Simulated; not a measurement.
# Charge state +1 of H_i (antibonding, by N) in GaN (P6_3mc), part 2 of 2

Wanted: the geometry of H_i (antibonding, by N) at charge +1 in GaN (P6_3mc), and the states that it brings. We take a cell of 72 host atoms with 1 H put in.

Plane-wave PAW DFT, r2SCAN; relaxation and single points of a defect supercell at fixed charge in a uniform background.

So far: The starting structure; Relaxing the atoms, r2SCAN.

## Step 3: Single point on the relaxed structure

Level of this step: plane-wave PAW DFT, r2SCAN; single point of a charged defect supercell on the structure relaxed with r2SCAN; PAW set soft_1.

Defect states can disperse in a cell of this size, so the energy is taken again at a 2×2×2 shifted mesh, on the relaxed structure. This run also reports how far each state near the gap is spread.

The sampling is now a 2×2×2 shifted mesh.

The input, qp1.point/input.yaml:

```yaml
crystal:
  checkpoint: "../qp1.relax.run"
  host: checkpoint
total_charge: 1
basis:
  ecutwfc: 500
  xc_grid: 2
hamiltonian:
  xc: r2scan
  pseudopotentials: { kind: paw, paw: { folder: soft_1 } }
kpoints:
  mp_grid: { grid: [2, 2, 2], shift: [0.5, 0.5, 0.5] }
scf:
  occupations: { method: fermi_dirac, width: 0.01 }
  max_iter: 60
output:
  forces: true
  eigenvalues: true
  charged_corrections:
    epsilon: [5.83, 5.83, 6.02]
    static_epsilon: [10.1, 10.1, 11.19]
    defect_position: [0.614274, 0.561881, 0.405413]
  eigenstates: { localisation: true }
  populations: true
  band_densities: [{ bands: [v1, v1] }, { bands: [c1, c1] }]
  write_density: true
  write_potential: true
  volumetric_format: npy
checkpoint:
  read: "../qp1.relax.run"
  write: "../qp1.point.run"
  compress: false
  write_wavefunctions: false
  write_every: 100000
```

On the command line:

```sh
> dft run input.yaml --threads 8 --pin off --max-ram 15073MiB --backend cpu --events-out ev --progress --plain --runs-dir out
```

Numbers of over 12 decimals in the logs are rounded to 6 here.

Output:

```text
[...]
crystal.checkpoint: the structure is that of <dir>, a `relax` run, at its step 11: its result, under r2scan at a charge of 1 e; 73 atoms read, 0 with a starting moment; crystal.structure_sha256 for this input is
[...]
Crystal: 73 atoms, lattice volume = 856.248 Å³
Basis set: ecut = 500 eV, 21801 PW (Γ), exchange–correlation on 144×144×160 points (8 copies of the dense FFT grid, shifted against one another)
Bands: 397, of which v1, the nominal top of the filled ones, is band 324 counted from 1 (323 counted from 0)
Symmetry: 1 space group operations
[...]
k-points: 4 of 8 (time reversal used)
[...]
SCF iter   7: F=-150374.167748 eV  HF=-150374.167748 eV  |F-HF|=4.27e-8  |Δ(HF+E_count)|=   1.44e-7  Δρ=2.69e-6  dr2=5.58e-8  dr2_τ=6.85e-9  ethr=1.54e-11  ⟨swp⟩=7.5  Hψ=11178  notcnv=0
SCF 1 converged in 7 iterations: F = -150374.167748 eV  dr2 = 5.58e-8
[...]
SCF converged after 7 iterations
Free energy (F): -150374.167748 eV
[...]
Internal energy: -150374.167748 eV  (E = F + TS)
E sigma→0 (E₀):  -150374.167748 eV
Fermi energy:    10.219384 eV
[...]
--- Forces (eV/Å), atoms counted from 1 ---
  atom   1  Ga    -0.01064275    -0.00329828     0.00566008
  atom   2  Ga     0.00161872    -0.00820082     0.00401608
  [... 30 atoms left out ...]
  atom  33  Ga    -0.00811006     0.00770712     0.00415904
  atom  34  Ga     0.00328707    -0.00122483    -0.00582673
  atom  35  N     -0.05362102     0.14130864    -0.10382863
  atom  36  N     -0.00750593     0.00674934    -0.01060826
  [... 6 atoms left out ...]
  atom  43  N      0.00939744    -0.01279116    -0.00857916
  [... 14 atoms left out ...]
  atom  58  Ga     0.02715916     0.01422409     0.00523678
  [... 1 atom left out ...]
  atom  60  N     -0.01555936    -0.00695416    -0.01382571
  [... 5 atoms left out ...]
  atom  66  Ga     0.01212008     0.00100844     0.00458691
  atom  67  N      0.05865387    -0.00454617     0.02438442
  [... 5 atoms left out ...]
  atom  73  H     -0.02659342    -0.13665855     0.04415691
  max |Σ_I F_I| component: 5.62e-3 eV/Å
[...]
F Makov-Payne    = n/a  (the rows are of the electrons' constant alone; dft place-levels tells what screens the charge)
[...]
--- Band table (eV) ---
[...]
[... further k-points left out ...]
--- Löwdin populations: 73 sites ---
  site symbol       q [e]
     0     Ga     12.1473
     1     Ga     12.1477
  [... 30 atoms left out ...]
    32     Ga     12.1471
    33     Ga     12.1476
    34      N      5.7907
    35      N      5.8012
  [... 6 atoms left out ...]
    42      N      5.8039
  [... 14 atoms left out ...]
    57     Ga     12.1471
  [... 1 atom left out ...]
    59      N      5.8013
  [... 5 atoms left out ...]
    65     Ga     12.1605
    66      N      5.8041
  [... 5 atoms left out ...]
    72      H      0.6987
  spilling = 0.001732 (of n_electrons = 648.000000)
--- Band densities, each state counted as filled ---
  window                                       electrons  max residual (eV)  cut levels
  bands: [v1, v1]                               2.000000             1.3e-9           0
  bands: [c1, c1]                               2.000000             1.5e-4           0
```

It took 2 min on 8 threads of Arm Neoverse V1, shared host; peak memory 7.6 GiB; 15 min of CPU time.

Under r2SCAN at a 2×2×2 shifted mesh the largest force component on this structure is 0.14 eV/Å, so it isn't at rest in these settings.

States next to the filling edge at the first k-point, on the run's own zero (eigenstates.tsv). The participation number counts the atoms that a state is spread over, of 73; bands count from 0.

```tsv
spin	band	energy (eV)	occupation	participation	largest share on	share
both	318	8.196	2.00	39.2	N71	0.05
both	319	8.231	2.00	41.4	N31	0.05
both	320	8.252	2.00	47.1	N28	0.03
both	321	8.298	2.00	41.7	N12	0.04
both	322	8.488	2.00	45.1	N72	0.03
both	323	8.540	2.00	44.0	N23	0.04
both	324	12.350	0.00	66.6	Ga26	0.03
both	325	13.048	0.00	34.3	Ga26	0.11
both	326	13.188	0.00	61.3	N43	0.03
both	327	13.347	0.00	45.9	Ga26	0.07
both	328	13.521	0.00	60.7	Ga34	0.03
```

Under r2SCAN at the first k-point of a 2×2×2 shifted mesh, the highest filled state is spread over 44 of 73 atoms, and the lowest empty one, 3.81 eV above it, is spread over 67 of 73 atoms.

Valence electrons by atom (Löwdin), nearest atoms first, with the excess over far atoms of the same element, which can also hold differences between inequivalent host sites (the log counts sites from 0):

```tsv
atom	distance from the centre (Å)	electrons	excess
H73	0.16	0.699	-
N35	0.88	5.791	-0.009
Ga34	2.04	12.148	-0.004
Ga58	2.04	12.147	-0.004
Ga33	2.08	12.147	-0.004
N67	2.44	5.804	0.004
N43	2.45	5.804	0.004
N36	2.81	5.801	0.002
```

Smooth density of the highest filled band in the ac plane at fractional y = 0.562, through the centre, with atoms of Ga and N and H within 0.45 Å of it.

Values in units of 1e-2 Å⁻³, 13 rows by 16 columns, each cell a mean:
```
0.3 0.2 0.2 0.2 0.5 0.4 0.2 0.3 0.1 0.3 0.4 0.1 0.3 0.1 0.4 0.6
0.1 0.0 0.0 0.1 0.2 0.1 0.0 0.0 0.0 0.1 0.1 0.0 0.0 0.0 0.1 0.2
0.0 0.0 0.0 0.0 0.0 0.0 0.0 0.0 0.0 0.0 0.0 0.0 0.0 0.0 0.0 0.0
0.5 1.4 1.7 0.5 0.1 0.2 1.2 1.5 0.9 0.1 0.1 0.8 1.3 1.4 0.2 0.0
0.4 1.1 1.2 0.4 0.0 0.2 0.8 0.9 0.6 0.1 0.1 0.6 0.8 0.9 0.2 0.0
0.0 0.0 0.0 0.0 0.0 0.0 0.0 0.1 0.0 0.0 0.0 0.0 0.1 0.0 0.0 0.0
0.1 0.3 0.3 0.1 0.1 0.1 0.2 0.2 0.0 0.0 0.0 0.0 0.2 0.2 0.1 0.1
0.1 0.0 0.0 0.1 0.2 0.1 0.0 0.0 0.0 0.1 0.1 0.0 0.0 0.0 0.1 0.2
0.0 0.0 0.0 0.0 0.0 0.0 0.0 0.0 0.0 0.0 0.0 0.0 0.0 0.0 0.0 0.0
0.2 0.2 0.3 0.2 0.0 0.1 0.2 0.2 0.3 0.1 0.1 0.2 0.2 0.3 0.1 0.0
0.6 2.0 2.3 0.6 0.1 0.3 1.6 2.1 1.2 0.1 0.1 1.1 1.9 1.8 0.3 0.1
0.1 0.1 0.1 0.1 0.0 0.1 0.2 0.1 0.1 0.0 0.0 0.1 0.1 0.2 0.0 0.0
0.1 0.5 0.5 0.1 0.1 0.1 0.2 0.6 0.1 0.1 0.1 0.1 0.6 0.2 0.1 0.1
```
Columns run along a (9.7 Å), rows up along c (10.5 Å). Atoms in or near the plane, at fractional coordinates: Ga at (0.11, 0.50), N at (0.11, 0.19), Ga at (0.11, 0.00), N at (0.11, 0.69), Ga at (0.43, 0.51), N at (0.44, 0.19), Ga at (0.44, 0.00), N at (0.44, 0.69), Ga at (0.79, 0.51), N at (0.78, 0.19), Ga at (0.78, 0.00), N at (0.78, 0.69), H at (0.62, 0.40).

Smooth density of the lowest empty band in the ac plane at fractional y = 0.562, through the centre, with atoms of Ga and N and H within 0.45 Å of it.

Ten even steps from '0' (-0.92 × 1e-2 Å⁻³) to '9' (3.16 × 1e-2 Å⁻³), each cell a mean:
```
222122222222122222222122222
222222222222222222222222222
222222222222222222222222222
222222222222222222222222222
222222222222222232222222222
222222222222322233222322222
235652222235642222235642222
236863222237963222237963222
224532222224532222224532222
222222222222222222222222222
222223222332233222233223222
221023222220023222222012222
222122222222222222222222222
222322222223322233222322222
222222222222222233222222222
222222222222222333322222222
222222222222222333322222222
222322232222322233222322232
235752222225862222236842222
236863222236973222237852222
223432222223432222223432222
222222222222222222222222222
222222222222222222222222222
221022222221022222222022222
```
Columns run along a (9.7 Å), rows up along c (10.5 Å). Atoms in or near the plane, at fractional coordinates: Ga at (0.11, 0.50), N at (0.11, 0.19), Ga at (0.11, 0.00), N at (0.11, 0.69), Ga at (0.43, 0.51), N at (0.44, 0.19), Ga at (0.44, 0.00), N at (0.44, 0.69), Ga at (0.79, 0.51), N at (0.78, 0.19), Ga at (0.78, 0.00), N at (0.78, 0.69), H at (0.62, 0.40).

Electrostatic potential energy in the ac plane at fractional y = 0.562, through the centre, with atoms of Ga and N and H within 0.45 Å of it. With pseudopotentials it is smooth inside the atoms' cores, unlike the true potential.

Ten even steps from '_' (-31 eV) to '@' (39 eV), each cell a mean:
```
++++%%@@##==++**++++++@@@@##==++**++++++%%@@##==++**++
++====++==++++****++====++==++++****++====++==++++****
**++++++++**********++++++++++********++++++++++******
******************************************************
++**********++++++++********++++++++++**********++++++
++++++==++++++====++++++==++++++====++++++==++++++====
++==..__..++++++++++==..__::++++==++++==..__..++++++++
++--______==++++++++--____..==++++++++==______==++++++
**++--::--++********++--::==++********++--::--++******
**++====++++******++++====++++********++======++++****
++==**##++==++++++==++####++==++****++==++%%##==++++++
==++@@@@%%==++++++==##@@@@##==++++++++==%%@@@@**==++++
++++%%@@##==++++++==++%%%%++==++++++++==**%%%%++++++++
++====++==++++****++========++++::--++++======++++****
**++++++++**********++++++++++++..::++++++++++++******
******************************++++++++****************
++**********++++++++**********++++++++**********++++++
++++++==++++++====++++++++++++++++++++++++==++++++====
++==..__::++++++++++==..__::++++++++++==..__::++++++++
++--______==++++++++==______==++++++++--______==++++++
**++--::--++********++--::--++********++--..--++******
**++====++++********++====++++********++++==++++******
++==**##++==++****++==****++==++****++==++**++==++****
==++@@@@%%==++**++==++@@@@%%==++**++++++@@@@%%++++**++
```
Columns run along a (9.7 Å; values clipped at the 3rd and 97th percentile), rows up along c (10.5 Å). Atoms in or near the plane, at fractional coordinates: Ga at (0.11, 0.50), N at (0.11, 0.19), Ga at (0.11, 0.00), N at (0.11, 0.69), Ga at (0.43, 0.51), N at (0.44, 0.19), Ga at (0.44, 0.00), N at (0.44, 0.69), Ga at (0.79, 0.51), N at (0.78, 0.19), Ga at (0.78, 0.00), N at (0.78, 0.69), H at (0.62, 0.40).

From the caveats of place-levels on the r2SCAN run of this state at a 2×2×2 shifted mesh, each cut to its opening words:

- charge +1: it parts from the run at its places by a charge that spreads by about 3.6 Å along one vector (1.5 Å or more is wide), by its potential at epsilon [5.83, 5.83, [...]

## Step 4: Results

```
charge                                                                 : +1
total moment                                                           : none, the run has no spin polarisation
energy gained in the first finished relaxation of this state as set up : 2.61 eV, from the start as set up
largest displacement from the places given at the start                : 0.16 Å
neighbours of H73                                                      : N 1.04, Ga 2.08, Ga 2.09, Ga 2.11, N 2.34, N 2.36 Å
highest filled state at the first k-point                              : spread over 44 of 73 atoms
lowest empty state at the first k-point                                : 3.81 eV above it, spread over 67 of 73 atoms
```

**Reading.** At charge +1 the cell relaxes by 2.61 eV from its start (a figure that depends in part on that start) in its first finished relaxation; after the last one (r2SCAN) atoms stand up to 0.16 Å from the places given at the start; at the first k-point the highest filled state is spread over 44 of 73 atoms and the lowest empty one lies 3.81 eV above it. place-levels (r2SCAN) holds charge +1 at 0 μB, and puts (+1/0) at 2.83 eV (with band filling) (no change of the lowest state) above the valence top, with a gap of 2.04 eV. The energy fell by 2.611 eV from the randomly displaced start; against the sites as typed, Ga33 ends farthest off, by 0.16 Å, once the mean shift is taken out. Against a neutral run at the same places, place-levels reads the difference in charge as wide (3.62 Å where it is widest against the cell, wide from 1.45 Å); the carrier so read can be that of either run. What this leaves open: r2SCAN makes the gap too small and tends to spread out bound carriers; force components of up to 0.14 eV/Å remain in a run at the final settings.

[Logs are printed without paths, hosts, clocks, repeated set-up lines and the standing remarks that a program may print on its own settings, such as how far it seeks lower states.]

[Hosts, paths, dates, database ids (printed as entryN), source tags and the programs' standing remarks are cut or masked in the printed files.]

[A defect's name tells the site on which it was built; relaxed atoms can leave that site.]

[For some hosts the program warned that the k-mesh of the response run may be too coarse for force constants and the static dielectric constant; such warnings are not shown here.]
